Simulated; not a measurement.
# Charge state +1 of N_S in ZnS (F-43m), part 2 of 2

Wanted: the geometry of N_S at charge +1 in ZnS (F-43m), and the states that it brings. We take a cell of 54 host atoms with 1 S taken out and 1 N put in.

Plane-wave PAW DFT, r2SCAN; relaxation and single points of a defect supercell at fixed charge in a uniform background.

So far: Set-up; Geometry, r2SCAN.

## Step 3: Levels and charges at this geometry

Level of this step: plane-wave PAW DFT, r2SCAN; single point of a charged defect supercell on the structure relaxed with r2SCAN; PAW set soft_1.

Defect states can disperse in a cell of this size, so the energy is taken again at a 2×2×2 shifted mesh, on the relaxed structure. This run also reports how far each state near the gap is spread.

The sampling is now a 2×2×2 shifted mesh.

qp1.point/input.yaml reads:

```yaml
crystal:
  checkpoint: "../qp1.relax_smeared.run"
  host: checkpoint
total_charge: 1
basis:
  ecutwfc: 500
  xc_grid: 2
hamiltonian:
  xc: r2scan
  pseudopotentials: { kind: paw, paw: { folder: soft_1 } }
kpoints:
  mp_grid: { grid: [2, 2, 2], shift: [0.5, 0.5, 0.5] }
scf:
  occupations: { method: fermi_dirac, width: 0.01 }
  max_iter: 60
output:
  forces: true
  eigenvalues: true
  charged_corrections:
    epsilon: 6.09
    static_epsilon: 9.21
    defect_position: [0.25, 0.583333, 0.583333]
  eigenstates: { localisation: true }
  populations: true
  band_densities: [{ bands: [v1, v1] }, { bands: [c1, c1] }]
  write_density: true
  write_potential: true
  volumetric_format: npy
  elf: true
checkpoint:
  read: "../qp1.relax_smeared.run"
  write: "../qp1.point.run"
  compress: false
  write_wavefunctions: false
  write_every: 100000
```

Launch:

```console
> dft run input.yaml --threads 4 --pin off --max-ram 15073MiB --backend cpu --events-out ev --progress --plain --runs-dir out
```

Numbers of over 12 decimals in the logs are rounded to 6 here.

The log of the run:

```text
[...]
crystal.checkpoint: the structure is that of <dir>, a `relax` run, at its step 6: its result, under r2scan at a charge of 1 e; 54 atoms read, 0 with a starting moment; crystal.structure_sha256 for this input is
[...]
Crystal: 54 atoms, lattice volume = 1057.178 Å³
Basis set: ecut = 500 eV, 26813 PW (Γ), exchange–correlation on 180×180×180 points (8 copies of the dense FFT grid, shifted against one another)
Bands: 296, of which v1, the nominal top of the filled ones, is band 242 counted from 1 (241 counted from 0)
Symmetry: 1 space group operations
[...]
k-points: 4 of 8 (time reversal used)
[...]
Stability of the state it starts from, as read at its close in the unpolarized treatment: not read negative (Ritz values of 1 − χ₀K, real part plus size of imaginary part, from 0.94 to 0.96, by its mixing steps under no symmetry)
[...]
SCF iter  13: F=-113783.860442 eV  HF=-113783.860442 eV  |F-HF|=8.69e-8  |Δ(HF+E_count)|=   3.21e-8  Δρ=2.64e-6  dr2=9.54e-8  dr2_τ=8.07e-10  ethr=2.07e-11  ⟨swp⟩=20.0  Hψ=12190  notcnv=0
SCF 1 converged in 13 iterations: F = -113783.860442 eV  dr2 = 9.54e-8
[...]
SCF converged after 13 iterations
Free energy (F): -113783.860442 eV
[...]
Internal energy: -113783.850874 eV  (E = F + TS)
E sigma→0 (E₀):  -113783.855658 eV
Entropy (-TS):   -0.009568 eV (-0.177 meV/atom)
Fermi energy:    5.246688 eV
[...]
--- Forces (eV/Å), atoms counted from 1 ---
  atom   1  Zn     0.01691920     0.01589140     0.01450865
  atom   2  S     -0.01600002    -0.01425973    -0.01872669
  [... 1 atom left out ...]
  atom   4  S     -0.01697310    -0.02853014    -0.02016642
  [... 1 atom left out ...]
  atom   6  S     -0.02457791    -0.02329996    -0.00478518
  [... 1 atom left out ...]
  atom   8  S     -0.01791968    -0.01749771    -0.02983751
  [... 1 atom left out ...]
  atom  10  N      0.01685076     0.01446497     0.01801070
  [... 6 atoms left out ...]
  atom  17  Zn     0.03926596    -0.00127111    -0.00224466
  [... 11 atoms left out ...]
  atom  29  Zn    -0.00357349     0.04127520     0.00279485
  [... 3 atoms left out ...]
  atom  33  Zn    -0.00299956     0.00107506     0.03980036
  [... 1 atom left out ...]
  atom  35  Zn     0.01584178     0.01962032     0.01902501
  [... 10 atoms left out ...]
  atom  46  S     -0.02684333    -0.02204963    -0.02174168
  [... 1 atom left out ...]
  atom  48  S     -0.02077518    -0.02902606    -0.00570495
  [... 6 atoms left out ...]
  max |Σ_I F_I| component: 1.60e-4 eV/Å
--- Charged-cell corrections in eV (Makov–Payne, q = +1.000 e, ε = 6.090 of the electrons, 9.210 with the ions) ---
[...]
E_corr1          = +0.335193  (monopole, q²α_M/2εL)
  F Makov-Payne    = n/a  (the rows are of the electrons' constant alone; dft place-levels tells what screens the charge)
[...]
--- Band table (eV) ---
[...]
[... further k-points left out ...]
--- Löwdin populations: 54 sites ---
  site symbol       q [e]
     0     Zn     10.6704
     1      S      7.0850
  [... 1 atom left out ...]
     3      S      7.0880
  [... 1 atom left out ...]
     5      S      7.0830
  [... 1 atom left out ...]
     7      S      7.0881
  [... 1 atom left out ...]
     9      N      6.5912
  [... 6 atoms left out ...]
    16     Zn     10.6589
  [... 11 atoms left out ...]
    28     Zn     10.6589
  [... 3 atoms left out ...]
    32     Zn     10.6590
  [... 1 atom left out ...]
    34     Zn     10.6589
  [... 10 atoms left out ...]
    45      S      7.0880
  [... 1 atom left out ...]
    47      S      7.0830
  [... 6 atoms left out ...]
  spilling = 0.010313 (of n_electrons = 484.000000)
--- Band densities, each state counted as filled ---
  window                                       electrons  max residual (eV)  cut levels
  bands: [v1, v1]                               2.000000             3.6e-5           1
  bands: [c1, c1]                               2.000000             3.6e-5           1
```

The job ended after 3.9 min (4 threads of Arm Neoverse V2, shared host; peak memory 7.1 GiB).

Reading the cycles: dr2 is the Hartree energy of the density residual (eV), the measure of convergence; HF is the Harris–Foulkes estimate of the energy, which meets the free energy F at convergence.

Under r2SCAN at a 2×2×2 shifted mesh the largest force component on this structure is 0.04 eV/Å.

From eigenstates.tsv, first k-point; energies on the run's zero. The participation number counts the atoms that a state is spread over, of 54; bands count from 0.

```csv
spin,band,energy (eV),occupation,participation,largest share on,share
both,235,4.772,2.00,34.3,S52,0.05
both,236,4.826,2.00,33.0,N10,0.08
both,237,4.826,2.00,33.0,N10,0.08
both,238,4.926,2.00,31.1,N10,0.11
both,239,5.006,2.00,38.5,N10,0.07
both,240,5.006,2.00,38.5,N10,0.07
both,241,5.403,0.00,38.8,N10,0.06
both,242,5.404,0.00,38.7,N10,0.06
both,243,8.427,0.00,42.6,N10,0.05
both,244,9.234,0.00,45.4,Zn33,0.04
both,245,9.445,0.00,41.1,Zn9,0.04
```

Valence electrons by atom (Löwdin), nearest atoms first, with the excess over far atoms of the same element, which can also hold differences between inequivalent host sites (the log counts sites from 0):

```csv
atom,distance from the centre (Å),electrons,excess
N10,0.01,6.591,-
Zn35,1.97,10.659,-0.013
Zn29,1.97,10.659,-0.013
Zn17,1.97,10.659,-0.013
Zn33,1.98,10.659,-0.013
S4,3.75,7.088,-0.006
S46,3.75,7.088,-0.006
S8,3.75,7.088,-0.006
```

ELF in the ac plane at fractional y = 0.583, through the centre, with atoms of S and N within 0.45 Å of it. It is the smooth field of the valence electrons, not physical close to the nuclei.

Values, 13 rows by 16 columns, each cell a mean:
```
0.36 0.18 0.72 0.57 0.61 0.52 0.17 0.52 0.72 0.45 0.68 0.23 0.28 0.82 0.46 0.70
0.72 0.19 0.39 0.66 0.43 0.79 0.35 0.21 0.68 0.47 0.72 0.54 0.13 0.59 0.56 0.53
0.55 0.19 0.05 0.31 0.59 0.63 0.29 0.03 0.16 0.49 0.59 0.41 0.07 0.08 0.41 0.65
0.14 0.13 0.19 0.25 0.16 0.14 0.13 0.33 0.47 0.30 0.15 0.14 0.20 0.46 0.39 0.19
0.23 0.13 0.42 0.72 0.56 0.18 0.15 0.60 0.75 0.68 0.49 0.16 0.29 0.82 0.63 0.70
0.68 0.19 0.32 0.65 0.53 0.61 0.17 0.38 0.69 0.24 0.72 0.42 0.17 0.68 0.40 0.46
0.67 0.20 0.05 0.31 0.52 0.47 0.17 0.05 0.35 0.69 0.76 0.49 0.07 0.17 0.58 0.76
0.19 0.14 0.22 0.26 0.16 0.12 0.14 0.20 0.25 0.20 0.19 0.17 0.14 0.23 0.21 0.18
0.16 0.18 0.68 0.75 0.63 0.23 0.14 0.56 0.77 0.69 0.31 0.15 0.31 0.77 0.73 0.47
0.53 0.17 0.64 0.50 0.33 0.73 0.22 0.51 0.66 0.22 0.73 0.33 0.26 0.78 0.27 0.59
0.72 0.19 0.19 0.63 0.71 0.80 0.38 0.10 0.57 0.72 0.79 0.52 0.08 0.38 0.70 0.74
0.32 0.13 0.07 0.14 0.29 0.33 0.20 0.07 0.11 0.27 0.33 0.24 0.08 0.08 0.21 0.35
0.15 0.17 0.54 0.60 0.37 0.15 0.15 0.43 0.66 0.52 0.19 0.15 0.24 0.60 0.57 0.27
```
Columns run along a (11.4 Å), rows up along c (11.4 Å). Atoms in or near the plane, at fractional coordinates: S at (0.25, 0.25), N at (0.25, 0.58), S at (0.25, 0.91), S at (0.58, 0.25), S at (0.58, 0.58), S at (0.58, 0.92), S at (0.92, 0.25), S at (0.92, 0.58), S at (0.92, 0.91).

Electrostatic potential energy in the ac plane at fractional y = 0.583, through the centre, with atoms of S and N within 0.45 Å of it. With pseudopotentials it is smooth inside the atoms' cores, unlike the true potential.

Ten even steps from '0' (-36 eV) to '9' (11 eV), each cell a mean:
```
87788621368877884113787788841258
89999710116899985011279999830103
69999851102899998300058999972000
69999996324899999863368999998423
89999999888999999998889999999988
88999999988899999999888999999998
54589999864589999999755789999998
62148999862148987778864579877788
86347853576447884014787788830147
88888840028888984010279999840102
69999983016999998300069999973000
79999999768999999863379999998534
89999999987899999998889999999988
78999999853479999999878999999988
45799999863147999999755789999986
54588866887557887678864578877888
87788610158888983013787788730158
89999710105899984010279999830103
79999961002899998300069999972000
79999997545899999864479999998534
89999999988999999998889999999988
88999999988899999999878999999988
45799999985468999999755789999986
54589888887447888788864579888887
```
Columns run along a (11.4 Å; values clipped at the 3rd and 97th percentile), rows up along c (11.4 Å). Atoms in or near the plane, at fractional coordinates: S at (0.25, 0.25), N at (0.25, 0.58), S at (0.25, 0.91), S at (0.58, 0.25), S at (0.58, 0.58), S at (0.58, 0.92), S at (0.92, 0.25), S at (0.92, 0.58), S at (0.92, 0.91).

Valence density in the ac plane at fractional y = 0.583, through the centre, with atoms of S and N within 0.45 Å of it. It is the smooth field of the valence electrons, not physical close to the nuclei.

Ten even steps from '_' (0.0 e/Å³) to '@' (3.2 e/Å³), each cell a mean:
```
......__..::----::::..________..::----::::..________..::----::..
..________::--::..--::________..::--..::--..________..--::..::::
::__________::::..::::..________..::::::--::__________..::::::--
..____________..::--::..____________::::--::..__________..::----
..______________......________________......________________....
________________________________________________________________
..::..____________..::..__________________....__________________
..----::............----..____..........__......____..........__
....::::..::==++==::..::....__..::----::........____..----::::..
..________..++@@@@**::..______..::::..::--..________..::::..::--
::__________::**@@%%--..________..::::::--::__________..::::::--
..____________..----::____________..::::--::____________..::--::
..________________....________________......________________....
..________________..::::__________________..____________________
....______________..::--::________________....________________..
..::..____..................__..........__..::..____............
....____..::--::--::..________..----::::........__....------::..
..________..--....::::..______..::::..::--..________..--::..::::
..__________..::::::--..________..::::::--::__________..::::::--
..____________..::::::..____________::::::..____________..::--::
..________________....________________......________________....
________________________________________________________________
....________________......________________....________________..
..::..____........__........__..........__......____........__..
```
Columns run along a (11.4 Å), rows up along c (11.4 Å). Atoms in or near the plane, at fractional coordinates: S at (0.25, 0.25), N at (0.25, 0.58), S at (0.25, 0.91), S at (0.58, 0.25), S at (0.58, 0.58), S at (0.58, 0.92), S at (0.92, 0.25), S at (0.92, 0.58), S at (0.92, 0.91).

From the caveats of place-levels on the r2SCAN run of this state at a 2×2×2 shifted mesh, each cut to its opening words:

- charge +1: it parts from the run at its places by a charge that spreads by about 3.6 Å along one vector (1.6 Å or more is wide), by its potential at epsilon 6.09, taken [...]
- charge +1: a band-filling correction moves a carrier to the host's band edge, which changes its energy by -0.186 eV

## Step 4: Results

| Quantity | Value |
| --- | --- |
| charge | +1 |
| total moment | none, the run has no spin polarisation |
| energy gained in the first finished relaxation of this state as set up | 2.08 eV, from the randomly displaced start |
| largest displacement from the ideal sites | 0.36 Å |
| neighbours of N10 | Zn 1.96, Zn 1.98, Zn 1.98, Zn 1.98, S 3.76, S 3.76, S 3.76, S 3.76, S 3.76, S 3.76, S 3.76, S 3.76, S 3.76, S 3.76 Å |
| move of N10 off its site | 0.01 Å |
| states at the filling edge | filled in part |

What this shows: At charge +1 the cell relaxes by 2.08 eV from its start (a figure that depends in part on that start) in its first finished relaxation; after the last one (r2SCAN) atoms stand up to 0.36 Å from the ideal sites. place-levels (r2SCAN) holds charge +1 at 0 μB (lowest) and 2 μB (0.12 eV over the lowest), and puts (+1/0) at 0.00 eV (with band filling) above the valence top, with a gap of 2.70 eV. The energy fell by 2.077 eV from the randomly displaced start; against the sites as typed, Zn35 ends farthest off, by 0.36 Å, once the mean shift is taken out. Against a neutral run at the same places, place-levels reads the difference in charge as wide (3.55 Å where it is widest against the cell, wide from 1.62 Å); the carrier so read can be that of either run. Under r2SCAN at a 2×2×2 shifted mesh, some levels at the filling edge are filled in part, under a smearing of 0.01 eV. Under r2SCAN at a 2×2×2 shifted mesh, the place-levels run that reads this state adds a band-filling term of -0.19 eV, which it does where it finds carriers beyond a band edge of the host. Fixed occupations did not converge here, and a width of 0.01 eV did. Keep in mind: r2SCAN makes the gap too small and tends to spread out bound carriers.

[Logs are printed without paths, hosts, clocks, repeated set-up lines and the standing remarks that a program may print on its own settings, such as how far it seeks lower states.]

[Hosts, paths, dates, database ids (printed as entryN), source tags and the programs' standing remarks are cut or masked in the printed files.]

[A defect's name tells the site on which it was built; relaxed atoms can leave that site.]

[For some hosts the program warned that the k-mesh of the response run may be too coarse for force constants and the static dielectric constant; such warnings are not shown here.]
